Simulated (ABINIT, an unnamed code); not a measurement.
# LaAlH6 (R-3m): changed settings of a GW run in ABINIT, part 2 of 2

A base run on LaAlH6 (R-3m), then changed inputs.

ABINIT 10.8.3.22 (patched build); PBEsol and many-body steps on it, plane waves. Known limits of the many-body steps: not at the basis limit; no spin-orbit coupling; coarse k mesh.

So far. Step 2 (Screening, 2×2×2 mesh, 61 bands, screening to 114.3 eV): Local fields lower ε∞ by 10 %. On a Γ-centred mesh this coarse the value itself is usually too large, while a short band sum pulls it down. Step 3 (Base): The gap on the mesh goes from 2.30 eV to 3.30 eV, a correction of +1.00 eV.

## (5) Exchange cutoff of one hartree

Level of this step: G0W0 on PBEsol, plane waves, norm-conserving pseudopotentials (ABINIT).

The input, run.abi:

```
acell 3*1.0 Angstrom
rprim 
  3.258000458606 1.881007441796 2.097130288200
  -3.258000458606 1.881007441796 2.097130288200
  -0.000000000000 -3.762014883593 2.097130288200
ntypat 3
znucl 57 13 1
natom 8
typat 1 2 3 3 3 3 3 3
xred 
  0.500000000000 0.500000000000 0.500000000000
  0.000000000000 0.000000000000 0.000000000000
  0.939950120000 0.291822870000 0.291822870000
  0.291822870000 0.939950120000 0.291822870000
  0.291822870000 0.291822870000 0.939950120000
  0.060049880000 0.708177130000 0.708177130000
  0.708177130000 0.060049880000 0.708177130000
  0.708177130000 0.708177130000 0.060049880000
pp_dirpath "pseudos"
pseudos "La.upf, Al.upf, H.upf"
ecut 50
ngkpt 2 2 2
nshiftk 1
shiftk 0 0 0
kptopt 1
chksymbreak 0
istwfk *1
occopt 1
irdwfk 1
optdriver 4
nband 61
gwcalctyp 0
ecutsigx 1
symsigma 1
nkptgw 3
kptgw 
  0.5000000000 0.0000000000 0.0000000000
  0.0000000000 0.0000000000 0.0000000000
  0.5000000000 0.5000000000 0.0000000000
bdgw 
  9 12
  8 12
  9 12
ecuteps 4.2
irdscr 1
ppmodel 1
indata_prefix "in"
outdata_prefix "out"
tmpdata_prefix "tmp"
```

Launch:

```bash
$ abinit run.abi > log
```

What it wrote:

```text
.Version 10.8.3.22 of ABINIT. v10.8.2 released Aug 2026.

 Symmetries : space group R-3 m (#166); Bravais hR (rhombohedral)
[... echo of the input left out ...]
== DATASET  1 ==================================================================
-   mpi_nproc: 1, omp_nthreads: -1 (-1 if OMP is not activated)

--- !DatasetInfo
iteration_state: {dtset: 1, }
dimensions: {natom: 8, nkpt: 4, mband: 61, nsppol: 1, nspinor: 1, nspden: 1, mpw: 8790, }
cutoff_energies: {ecut:  50.0, pawecutdg:  -1.0, }
electrons: {nelect:   2.00000000E+01, charge:   0.00000000E+00, occopt:   1.00000000E+00, tsmear:   1.00000000E-02, }

 SIGMA: Calculation of the GW corrections

 Based on a program developped by R.W. Godby, V. Olevano, G. Onida, and L. Reining.
 Incorporated in ABINIT by V. Olevano, G.-M. Rignanese, and M. Torrent.
.Using double precision arithmetic ; gwpc =  8

[... cell and pseudopotentials left out ...]
--------------------------------------------------------------------------------

 ==== K-mesh for the wavefunctions ====
 Number of points in the irreducible wedge :     4
[... list of points left out ...]
 Together with 12 symmetry operations and time-reversal symmetry
 yields     8 points in the full Brillouin Zone.

 ==== Q-mesh for screening function ====
 Number of points in the irreducible wedge :     4
[... list of points left out ...]
 Together with 12 symmetry operations and time-reversal symmetry
 yields     8 points in the full Brillouin Zone.

 vcoul_init : cutoff-mode = AUXILIARY_FUNCTION
 q-points for optical limit:   1
     1)      0.000010    0.000020    0.000030
 setmesh: FFT mesh size selected  =    30x   30x   30
          total number of points  =        27000

 Number of electrons calculated from density =   20.0000; Expected =   20.0000
[...]
number of plane-waves for wavefunctions          8773
 number of bands                                    61
 number of q-points in IBZ                           4
 number of frequencies                               2
 number of real frequencies                          1
 number of imag frequencies                          1

 matrix elements of self-energy operator (all in [eV])

 Perturbative Calculation

--- !SelfEnergy_ee
iteration_state: {dtset: 1, }
kpoint     : [   0.500,    0.000,    0.000, ]
spin       : 1
KS_gap     :    3.078
QP_gap     :    3.486
Delta_QP_KS:    0.408
data: !SigmaeeData |
     Band     E0 <VxcDFT>   SigX SigC(E0)      Z dSigC/dE  Sig(E)    E-E0       E
        9   3.401 -12.049 -12.427   2.492   0.807  -0.240 -10.344   1.705   5.106
       10   3.747 -12.221 -12.310   2.419   0.809  -0.237 -10.337   1.883   5.630
       11   6.825 -10.138  -3.457  -3.857   0.811  -0.233  -7.847   2.291   9.117
[...]
--- !SelfEnergy_ee
iteration_state: {dtset: 1, }
kpoint     : [   0.000,    0.000,    0.000, ]
spin       : 1
KS_gap     :    3.975
QP_gap     :    5.066
Delta_QP_KS:    1.091
data: !SigmaeeData |
     Band     E0 <VxcDFT>   SigX SigC(E0)      Z dSigC/dE  Sig(E)    E-E0       E
[...]
--- !SelfEnergy_ee
iteration_state: {dtset: 1, }
kpoint     : [   0.500,    0.500,    0.000, ]
spin       : 1
KS_gap     :    3.039
QP_gap     :    3.923
Delta_QP_KS:    0.884
data: !SigmaeeData |
     Band     E0 <VxcDFT>   SigX SigC(E0)      Z dSigC/dE  Sig(E)    E-E0       E
[...]
11   6.128 -10.055  -3.548  -3.768   0.814  -0.228  -7.824   2.231   8.359
       12   7.011 -14.961  -0.950  -5.816   0.763  -0.310  -8.706   6.254  13.265

== END DATASET(S) ==============================================================
================================================================================

 -outvars: echo values of variables after computation  --------
           etotal      0.0000000000E+00
            nband          61
             nkpt           4
          spgroup         166
 [... the other variables as echoed above ...]

 Calculation completed.
```

The run ended normally, though the input holds a fault or crude settings.

The fault put into this input: exchange cutoff of one hartree. It printed a gap of 2.73 eV, an artefact of the input.

## (6) Side by side

```
                                 run   mesh  bands  screening cutoff (eV)  DFT gap (eV)  gap on the mesh (eV)  direct (eV)  ε∞ used
                                base  2×2×2     61                  114.3         2.302                 3.303        3.977     8.10
smaller part of the screening matrix  2×2×2     61                   29.9         2.302                 3.248        3.936     8.10
```

## (7) What came out

```json
{
  "base": "3.303 eV",
  "smaller part of the screening matrix": "3.248 eV",
  "known limits": "not at the basis limit; no spin-orbit coupling; coarse k mesh"
}
```

What this shows: Smaller part of the screening matrix: −0.055 eV against base (keys changed: ecuteps). Bands and cutoff are finite, so the gap is not at the basis limit. The miss can reach some tenths of an eV and take either sign; the mesh is an error of its own. In the G0W0 runs levels were corrected at 3 k points alone, so a gap called «on the mesh» is the least over those, and an edge elsewhere would be missed. The 2×2×2 mesh is coarse for this cell, which bears on the long-range parts of exchange and screening. The many-body steps are scalar-relativistic: spin-orbit coupling is not in them.

[Paths, hosts, dates, memory and timing lines, banners, echoed tables and standing remarks are left out of the program output.]

[Logs are printed without paths, hosts, clocks, repeated set-up lines and the standing remarks that a program may print on its own settings, such as how far it seeks lower states.]

[Runs of the session that timed out or met a known fault of the program may be left out.]

[Hosts, paths, dates, database ids (printed as entryN), source tags and the programs' standing remarks are cut or masked in the printed files.]

[G0W0 gaps are taken among the corrected bands and points alone; a level outside them can change the order at an edge.]

[Where the unnamed code stands beside ABINIT at settings called matched, ABINIT's density can come from a denser mesh and the files from another edition; pairs whose starting gaps differed by over 0.03 eV were left out, so agreement reads better than it is.]
